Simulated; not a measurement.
# The (111) face of bcc Cs (12-atom slab): surface electronic structure

Aim: the bands that angle-resolved photoemission would see on the (111) face of bcc Cs (12-atom slab), and the vacuum level. Spin–orbit coupling is left out of the bands unless a step names it.

Main program and level: unnamed code; DFT, PBEsol, plane-wave PAW, default files, scalar-relativistic.

**1. The structure**

Symmetry: Im-3m, No. 229, cubic system. Conventional cell: a = 6.067 Å, b = 6.067 Å, c = 6.067 Å, α = 90.00°, β = 90.00°, γ = 90.00°.

**2. The crystal that the slab is cut from**

The crystal itself, as given and without relaxation, is the reference for what the surface changes.

Input file input.yaml:

```yaml
crystal:
  lattice:
    - [-3.0335, 3.0335, 3.0335]
    - [3.0335, -3.0335, 3.0335]
    - [3.0335, 3.0335, -3.0335]
  atoms:
    - { symbol: Cs, position: [0.0, 0.0, 0.0] }
kpoints:
  mp_grid: { grid: [6, 6, 6] }
scf:
  occupations: { method: fermi_dirac, width: 0.05 }
  n_extra_bands: 4
hamiltonian:
  xc: pbesol
  pseudopotentials: { kind: paw }
output:
  forces: true
  stress: true
```

The run is started by

```
$ dft run input.yaml --threads 4 --pin off --max-ram 12288MiB --backend cpu --events-out ev --progress --plain --runs-dir out
```

Numbers of over 12 decimals in the logs are rounded to 6 here.

The program printed:

```text
scf.n_extra_bands = 4 over 5 filled bands (N_el = 9.0): the run solves 9 bands
Engine: dft, x86_64-unknown-linux-gnu
Pseudopotentials: kind: paw
Pseudopotential: Cs, paw, valence charge 9, recommended cutoff 420 eV (normal), Cs.paw
Functional definition: PBEsol
  exchange = pbesol_x
  correlation = pbesol_c
Crystal: 1 atoms, lattice volume = 111.659 Å³
Basis set: ecut = 420 eV, 2171 PW (Γ), exchange–correlation on 72×72×72 points (8 copies of the dense FFT grid, shifted against one another)
Bands: 9, of which v1, the nominal top of the filled ones, is band 5 counted from 1 (4 counted from 0)
Symmetry: 48 space group operations
Space group: Im-3m (ITA 229), of the structure as read, at distance tolerance 4.8e-5 Å
k-points: 16 of 216
Non-local potential: Cs, projectors of the file, l = 0: 3, l = 1: 2, l = 2: 2, l = 3: 2
PAW form: soft (Blöchl's): semilocal exchange-correlation on the pseudo side does not see the compensation charge
PAW frozen core: Cs, regenerated for the run's functional, and the local potential with it (the file was generated under x = pbe(κ = 0.804, μ = 0.219515), c = pbe(β = 0.066725))
PAW one-centre angular grid: Cs, 194 points (default); XC on 64 Gauss nodes
Initial density: superposition of atomic densities (neutral atoms: chi_scale 0, normalization atom), corrected by the library's trained network
Initial wavefunctions: pseudopotential atomic-orbital guess
Functional: x = pbesol(κ = 0.804, μ = 0.123457), c = pbesol(β = 0.046)
SCF iter   1: F=—  HF=-5585.789802 eV  |F-HF|=—  |Δ(HF+E_count)|=         —  Δρ=4.99e-4  dr2=2.91e-4  ethr=1.77e-3  ⟨swp⟩=6.1  Hψ=1222  notcnv=0
preconditioner: auto → Kerker (q_TF=auto, 1.793 Å⁻¹)  [metal: Δε(μ)=0.128 eV  Ē_g=2.787 eV  σ=0.050 eV  W_gap=0.49  n_scr=12 (ndim 8)  ℏωp=3.5 eV  f_vac=0.000  D(μ)=2.56/eV (n_scr^D=12)]
SCF iter   2: F=—  HF=-5585.790159 eV  |F-HF|=—  |Δ(HF+E_count)|=   3.57e-4  Δρ=2.94e-4  dr2=1.19e-4  ethr=3.24e-6  ⟨swp⟩=2.2  Hψ=357  notcnv=0
SCF iter   3: F=—  HF=-5585.790213 eV  |F-HF|=—  |Δ(HF+E_count)|=   5.40e-5  Δρ=7.00e-5  dr2=9.49e-6  ethr=1.32e-6  ⟨swp⟩=2.0  Hψ=217  notcnv=0
SCF iter   4: F=—  HF=-5585.790214 eV  |F-HF|=—  |Δ(HF+E_count)|=   3.07e-7  Δρ=3.07e-5  dr2=2.58e-6  ethr=1.05e-7  ⟨swp⟩=1.0  Hψ=144  notcnv=0
iter 5 did not close the SCF: its close was put off for the readings that it lacked (scf_convergence_deferred on its scf_iter line)
SCF iter   5: F=-5585.790214 eV  HF=-5585.790214 eV  |F-HF|=7.25e-8  |Δ(HF+E_count)|=   1.69e-7  Δρ=9.77e-6  dr2=8.73e-8  ethr=2.86e-8  ⟨swp⟩=2.0  Hψ=217  notcnv=0
SCF iter   6: F=-5585.790214 eV  HF=-5585.790214 eV  |F-HF|=1.78e-9  |Δ(HF+E_count)|=   9.09e-8  Δρ=1.22e-6  dr2=8.80e-10  ethr=9.70e-10  ⟨swp⟩=3.0  Hψ=502  notcnv=0
SCF 1 converged in 6 iterations: F = -5585.790214 eV  dr2 = 8.80e-10
  greatest PAW one-centre occupation: 0.930 electrons in one spin orbital (limit 2), on the Cs atom at site 0 (counted from 0), in its partial waves of l = 0
SCF converged after 6 iterations
Free energy (F): -5585.790214 eV
Harris-Foulkes:  -5585.790214 eV  (|F-HF|=1.78e-9)
Internal energy: -5585.771847 eV  (E = F + TS)
E sigma→0 (E₀):  -5585.781030 eV
Entropy (-TS):   -0.018367 eV (-18.367 meV/atom)
Fermi energy:    2.277008 eV
--- Per-component energies (eV) ---
  E_band       = -91.412391
  E_kinetic    = 140.933487
  E_local      = -389.388965  (includes V_loc(G=0)·N_el)
  E_nonlocal   = 31.283306
  E_hartree    = 135.915477
  E_xc         = -171.265791
  E_vxc        = -124.225567  (∫ρ·V_xc dr)
  E_paw        = -4983.575042  (= ΣΔE_a)
  E_vpaw       = -21.845467  (= ΣTr[D̂ρ^β])
  E_aug_tail   = -0.000001  (compensation charges beyond the density's cutoff)
  E_ewald      = -349.818476
  E_core_change = 0.144160  (= ΣΔE_core)
  E_smearing   = -0.018367  (= −TS)
  E_closure    = -0.000000  (closes the sum)
  Σ components = -5585.790214   (vs F -5585.790214, Δ=0.00e0)
--- Forces (eV/Å), atoms counted from 1 ---
  atom   1  Cs     0.00000000    -0.00000000     0.00000000
  max |Σ_I F_I| component: 4.11e-31 eV/Å
--- Stress (GPa, compression-positive) ---
       -0.046498       0.000000      -0.000000
        0.000000      -0.046498      -0.000000
       -0.000000       0.000000      -0.046498
  P = ⅓ Tr σ = -0.0465 GPa (-0.465 kbar)
```

Elapsed: 0.91 s, on 4 threads of AMD EPYC 7R13 (Zen 3), shared host; peak memory 0.36 GiB; 2.1 s of CPU time.

The column dr2 measures how far the density is from self-consistency, as an energy; F and HF (Harris–Foulkes) agree once it is small.

Numbers from this step:

- free energy: -5585.7902 eV
- energy at zero smearing: -5585.7810 eV
- smearing term TS: 0.01837 eV
- Fermi energy: 2.277 eV
- symmetry operations: 48
- pressure: -0.04650 GPa

The run ends at a pressure of -0.05 GPa.

**3. Relaxation**

System of this step: Cs. The cell holds 12 atoms: 12 Cs. Its edges and angles: a = 8.580 Å, b = 8.580 Å, c = 32.265 Å, α = 90.0°, β = 90.0°, γ = 60.0°. It derives from Cs. How the cell was made: stoichiometric; both faces alike. Regions: L1, 1 atom (1 Cs); L2, 1 atom (1 Cs); L3, 1 atom (1 Cs); mid, 2 atoms (2 Cs); rest, 7 atoms (7 Cs). Vacuum lies along c.

The cut or typed positions aren't at rest, and spectra shift with geometry, so the relaxation comes first. 4 atoms are held to stand for the bulk.

Input file input.yaml:

```yaml
crystal:
  lattice:
    - [8.5800336829, 0.0, 0.0]
    - [4.2900168415, 7.4305271347, 0.0]
    - [0.0, 0.0, 32.2653124575]
  atoms:
    - { symbol: Cs, position: [0.0, 0.0, 0.798545264] }
    - { symbol: Cs, position: [0.333333333, 0.333333333, 0.744264307] }
    - { symbol: Cs, position: [0.666666667, 0.666666667, 0.68998335] }
    - { symbol: Cs, position: [0.0, 0.0, 0.635702393] }
    - { symbol: Cs, position: [0.333333333, 0.333333333, 0.581421436] }
    - { symbol: Cs, position: [0.666666667, 0.666666667, 0.527140479] }
    - { symbol: Cs, position: [0.0, 0.0, 0.472859521] }
    - { symbol: Cs, position: [0.333333333, 0.333333333, 0.418578564] }
    - { symbol: Cs, position: [0.666666667, 0.666666667, 0.364297607] }
    - { symbol: Cs, position: [0.0, 0.0, 0.31001665] }
    - { symbol: Cs, position: [0.333333333, 0.333333333, 0.255735693] }
    - { symbol: Cs, position: [0.666666667, 0.666666667, 0.201454736] }
kpoints:
  mp_grid: { grid: [3, 3, 1] }
scf:
  occupations: { method: fermi_dirac, width: 0.05 }
  n_extra_bands: 11
hamiltonian:
  xc: pbesol
  pseudopotentials: { kind: paw }
output:
  forces: true
  write_potential: true
  volumetric_format: []
relax:
  f_tol: 0.03
  max_steps: 45
  constraints: [{ sites: [4, 5, 6, 7] }]
```

The program printed:

```text
[...]
Crystal: 12 atoms, lattice volume = 2057.048 Å³
Basis set: ecut = 420 eV, 40169 PW (Γ), exchange–correlation on 120×120×432 points (8 copies of the dense FFT grid, shifted against one another)
Bands: 65, of which v1, the nominal top of the filled ones, is band 54 counted from 1 (53 counted from 0)
Symmetry: 12 space group operations
[...]
k-points: 3 of 9
[...]
SCF iter   1: F=—  HF=-67029.100637 eV  |F-HF|=—  |Δ(HF+E_count)|=         —  Δρ=1.74e-3  dr2=7.21e0  ethr=1.77e-3  ⟨swp⟩=19.0  Hψ=1159  notcnv=0
[...]
SCF iter   6: F=-67028.811112 eV  HF=-67028.811113 eV  |F-HF|=1.50e-6  |Δ(HF+E_count)|=   1.39e-5  Δρ=1.02e-5  dr2=8.49e-6  ethr=2.08e-8  ⟨swp⟩=17.7  Hψ=2215  notcnv=0
SCF 1 converged in 6 iterations: F = -67028.811112 eV  dr2 = 8.49e-6
[...]
relax step   1: F+E_penalty+E_count = -67028.81111195 eV  Δ(F+E_penalty+E_count) = +0.000e0 eV  max|allowed force component| = 5.093e-2 eV/Å  Δτ_max = 0.0000 Å  (6 SCF iters, dr2 threshold 2.25e-5 eV, accepted)
[...]
iter 1 solved again at ethr=1.23e-6 eV; its pass at ethr=3.10e-3 eV (dr2=1.33e-3 eV) is discarded
[...]
SCF iter   6: F=-67028.814368 eV  HF=-67028.814368 eV  |F-HF|=3.67e-9  |Δ(HF+E_count)|=   4.29e-8  Δρ=3.61e-7  dr2=1.13e-8  ethr=9.26e-11  ⟨swp⟩=13.7  Hψ=1454  notcnv=0
SCF 2 converged in 6 iterations: F = -67028.814368 eV  dr2 = 1.13e-8
relax step   2: F+E_penalty+E_count = -67028.81436805 eV  Δ(F+E_penalty+E_count) = -3.256e-3 eV  max|allowed force component| = 4.858e-2 eV/Å  Δτ_max = 0.0267 Å  (6 SCF iters, accepted)
SCF iter   1: F=—  HF=-67028.831142 eV  |F-HF|=—  |Δ(HF+E_count)|=         —  Δρ=3.22e-4  dr2=8.08e-3  ethr=1.62e-4  ⟨swp⟩=13.7  Hψ=719  notcnv=0
[...]
SCF iter   7: F=-67028.833420 eV  HF=-67028.833420 eV  |F-HF|=9.91e-9  |Δ(HF+E_count)|=   6.16e-8  Δρ=5.27e-7  dr2=2.98e-8  ethr=9.26e-11  ⟨swp⟩=14.7  Hψ=1509  notcnv=0
SCF 3 converged in 7 iterations: F = -67028.833420 eV  dr2 = 2.98e-8
relax step   3: F+E_penalty+E_count = -67028.83341974 eV  Δ(F+E_penalty+E_count) = -1.905e-2 eV  max|allowed force component| = 1.867e-2 eV/Å  Δτ_max = 0.1947 Å  (7 SCF iters, accepted)
[...]
relax step   4: F+E_penalty+E_count = -67028.83920470 eV  Δ(F+E_penalty+E_count) = -5.785e-3 eV  max|allowed force component| = 1.119e-2 eV/Å  Δτ_max = 0.1950 Å  (7 SCF iters, accepted)
SCF iter   1: F=—  HF=-67028.839475 eV  |F-HF|=—  |Δ(HF+E_count)|=         —  Δρ=4.50e-5  dr2=1.64e-4  ethr=6.61e-6  ⟨swp⟩=3.0  Hψ=421  notcnv=0
[...]
SCF iter   6: F=-67028.839474 eV  HF=-67028.839474 eV  |F-HF|=1.28e-8  |Δ(HF+E_count)|=   2.63e-8  Δρ=5.98e-7  dr2=3.64e-8  ethr=9.26e-11  ⟨swp⟩=14.7  Hψ=1494  notcnv=0
SCF 5 converged in 6 iterations: F = -67028.839474 eV  dr2 = 3.64e-8
relax step   5: F+E_penalty+E_count = -67028.83947426 eV  Δ(F+E_penalty+E_count) = -2.696e-4 eV  max|allowed force component| = 6.053e-3 eV/Å  Δτ_max = 0.0333 Å  (6 SCF iters, accepted)
NSCF: frozen V_eff on 3 k-points
the band table was solved once a step of the walk had ended and its energy, with any forces and stress, was formed, with the checks that follow a solve (1144 applications of the Hamiltonian). They found nothing against the state; the energy, forces and stress were not computed again (output.eigenvalues in the input reference)
WARN: The output density's exchange-correlation potential varies sharply where the density is thin. Do not read a vacuum level from v_tot or v_xc, or from such a field of the output density. On a cell that repeats whose density bears no net charge and no dipole along the vacuum's axis use v_es (v_loc + v_h of the components); under efield.dipole_correction with no amplitude use v_es + v_field, which holds any externa [...]
SCF converged after 6 iterations
Free energy (F): -67028.839474 eV
[...]
Internal energy: -67028.717122 eV  (E = F + TS)
E sigma→0 (E₀):  -67028.778298 eV
Entropy (-TS):   -0.122352 eV (-10.196 meV/atom)
Fermi energy:    0.820122 eV
[...]
--- Forces (eV/Å), atoms counted from 1 ---
  atom   1  Cs    -0.00000000    -0.00000000     0.00421219
  atom   2  Cs     0.00000000     0.00000000     0.00070158
  atom   3  Cs     0.00000000     0.00000000     0.00082554
  atom   4  Cs    -0.00000000    -0.00000000    -0.00605273
  atom   5  Cs     0.00000000    -0.00000000    -0.01225643
  atom   6  Cs     0.00000000     0.00000000     0.03345570
  atom   7  Cs    -0.00000000    -0.00000000    -0.03345570
  atom   8  Cs     0.00000000     0.00000000     0.01225643
  atom   9  Cs     0.00000000     0.00000000     0.00605273
  atom  10  Cs    -0.00000000    -0.00000000    -0.00082554
  atom  11  Cs    -0.00000000    -0.00000000    -0.00070158
  atom  12  Cs     0.00000000     0.00000000    -0.00421219
  max |Σ_I F_I| component: 3.47e-18 eV/Å
--- Band table (eV) ---
  k-point 0: bands = [... 50 lower, -0.1956, 0.3238, 0.8966, 1.4045, 1.4850, 1.4850, 1.5572, 1.5572, ... 7 higher]
  k-point 1: bands = [... 50 lower, 0.1573, 0.5938, 0.6249, 0.7979, 0.9811, 1.0400, 1.0830, 1.2771, ... 7 higher]
  k-point 2: bands = [... 50 lower, 0.2800, 0.4785, 0.4912, 0.4912, 0.7821, 0.7871, 0.7871, 1.0842, ... 7 higher]
--- Relaxed structure (5 steps of the walk, 5 accepted, 0 SCFs on fresh bases) ---
  F+E_penalty+E_count = -67028.83947426 eV   max|allowed force component| = 6.053e-3 eV/Å
  atoms:
    - { symbol: Cs, position: [0, -3.762442402920699e-18, 0.785028] }
    - { symbol: Cs, position: [0.333333, 0.333333, 0.738501] }
    - { symbol: Cs, position: [0.666667, 0.666667, 0.691538] }
    - { symbol: Cs, position: [0, -1.4910831314718725e-18, 0.630345] }
    - { symbol: Cs, position: [0.333333, 0.333333, 0.581421436] }
    - { symbol: Cs, position: [0.666667, 0.666667, 0.527140] }
    - { symbol: Cs, position: [0.0, 0.0, 0.472860] }
    - { symbol: Cs, position: [0.333333, 0.333333, 0.418579] }
    - { symbol: Cs, position: [0.666667, 0.666667, 0.369655] }
    - { symbol: Cs, position: [0, -4.32773636545272e-19, 0.308462] }
    - { symbol: Cs, position: [0.333333, 0.333333, 0.261499] }
    - { symbol: Cs, position: [0.666667, 0.666667, 0.214972] }
```

Elapsed: 40 s, on 4 threads; peak memory 2.9 GiB; 2.6 min of CPU time.

Step by step:

| step | energy less that of the first step (eV) | largest force component (eV/Å) |
| --- | --- | --- |
| 1 | 0.0000 | 0.0509 |
| 2 | -0.0033 | 0.0486 |
| 3 | -0.0223 | 0.0187 |
| 4 | -0.0281 | 0.0112 |
| 5 | -0.0284 | 0.0061 |

Forces are held to the 12 operations that the run works with; a distortion that breaks them can't arise in this run.

The atoms that moved most (Å):

| atom | dx | dy | dz | length |
| --- | --- | --- | --- | --- |
| Cs1 | 0.000 | 0.000 | -0.436 | 0.436 |
| Cs12 | 0.000 | 0.000 | 0.436 | 0.436 |
| Cs11 | 0.000 | 0.000 | 0.186 | 0.186 |
| Cs2 | 0.000 | 0.000 | -0.186 | 0.186 |
| Cs9 | 0.000 | 0.000 | 0.173 | 0.173 |
| Cs4 | 0.000 | 0.000 | -0.173 | 0.173 |
| Cs3 | 0.000 | 0.000 | 0.050 | 0.050 |
| Cs10 | 0.000 | 0.000 | -0.050 | 0.050 |

This step gave:

* free energy: -67028.8395 eV
* energy at zero smearing: -67028.7783 eV
* smearing term TS: 0.1224 eV
* Fermi energy: 0.8201 eV
* symmetry operations: 12
* work function, upper face: 1.981 eV
* work function, lower face: 1.981 eV

The relaxation ends 2.4 meV an atom lower, with a largest force component of 0.0061 eV/Å on the free atoms.

(Part 1 of 3 ends here.)

[Logs are printed without paths, hosts, clocks, repeated set-up lines and the standing remarks that a program may print on its own settings, such as how far it seeks lower states.]

[Hosts, paths, dates, database ids (printed as entryN), source tags and the programs' standing remarks are cut or masked in the printed files.]

[Maps of the electrostatic potential energy from the program leave out the sawtooth potential of an applied field or a dipole correction, so their vacuum need not be flat; work functions include it.]
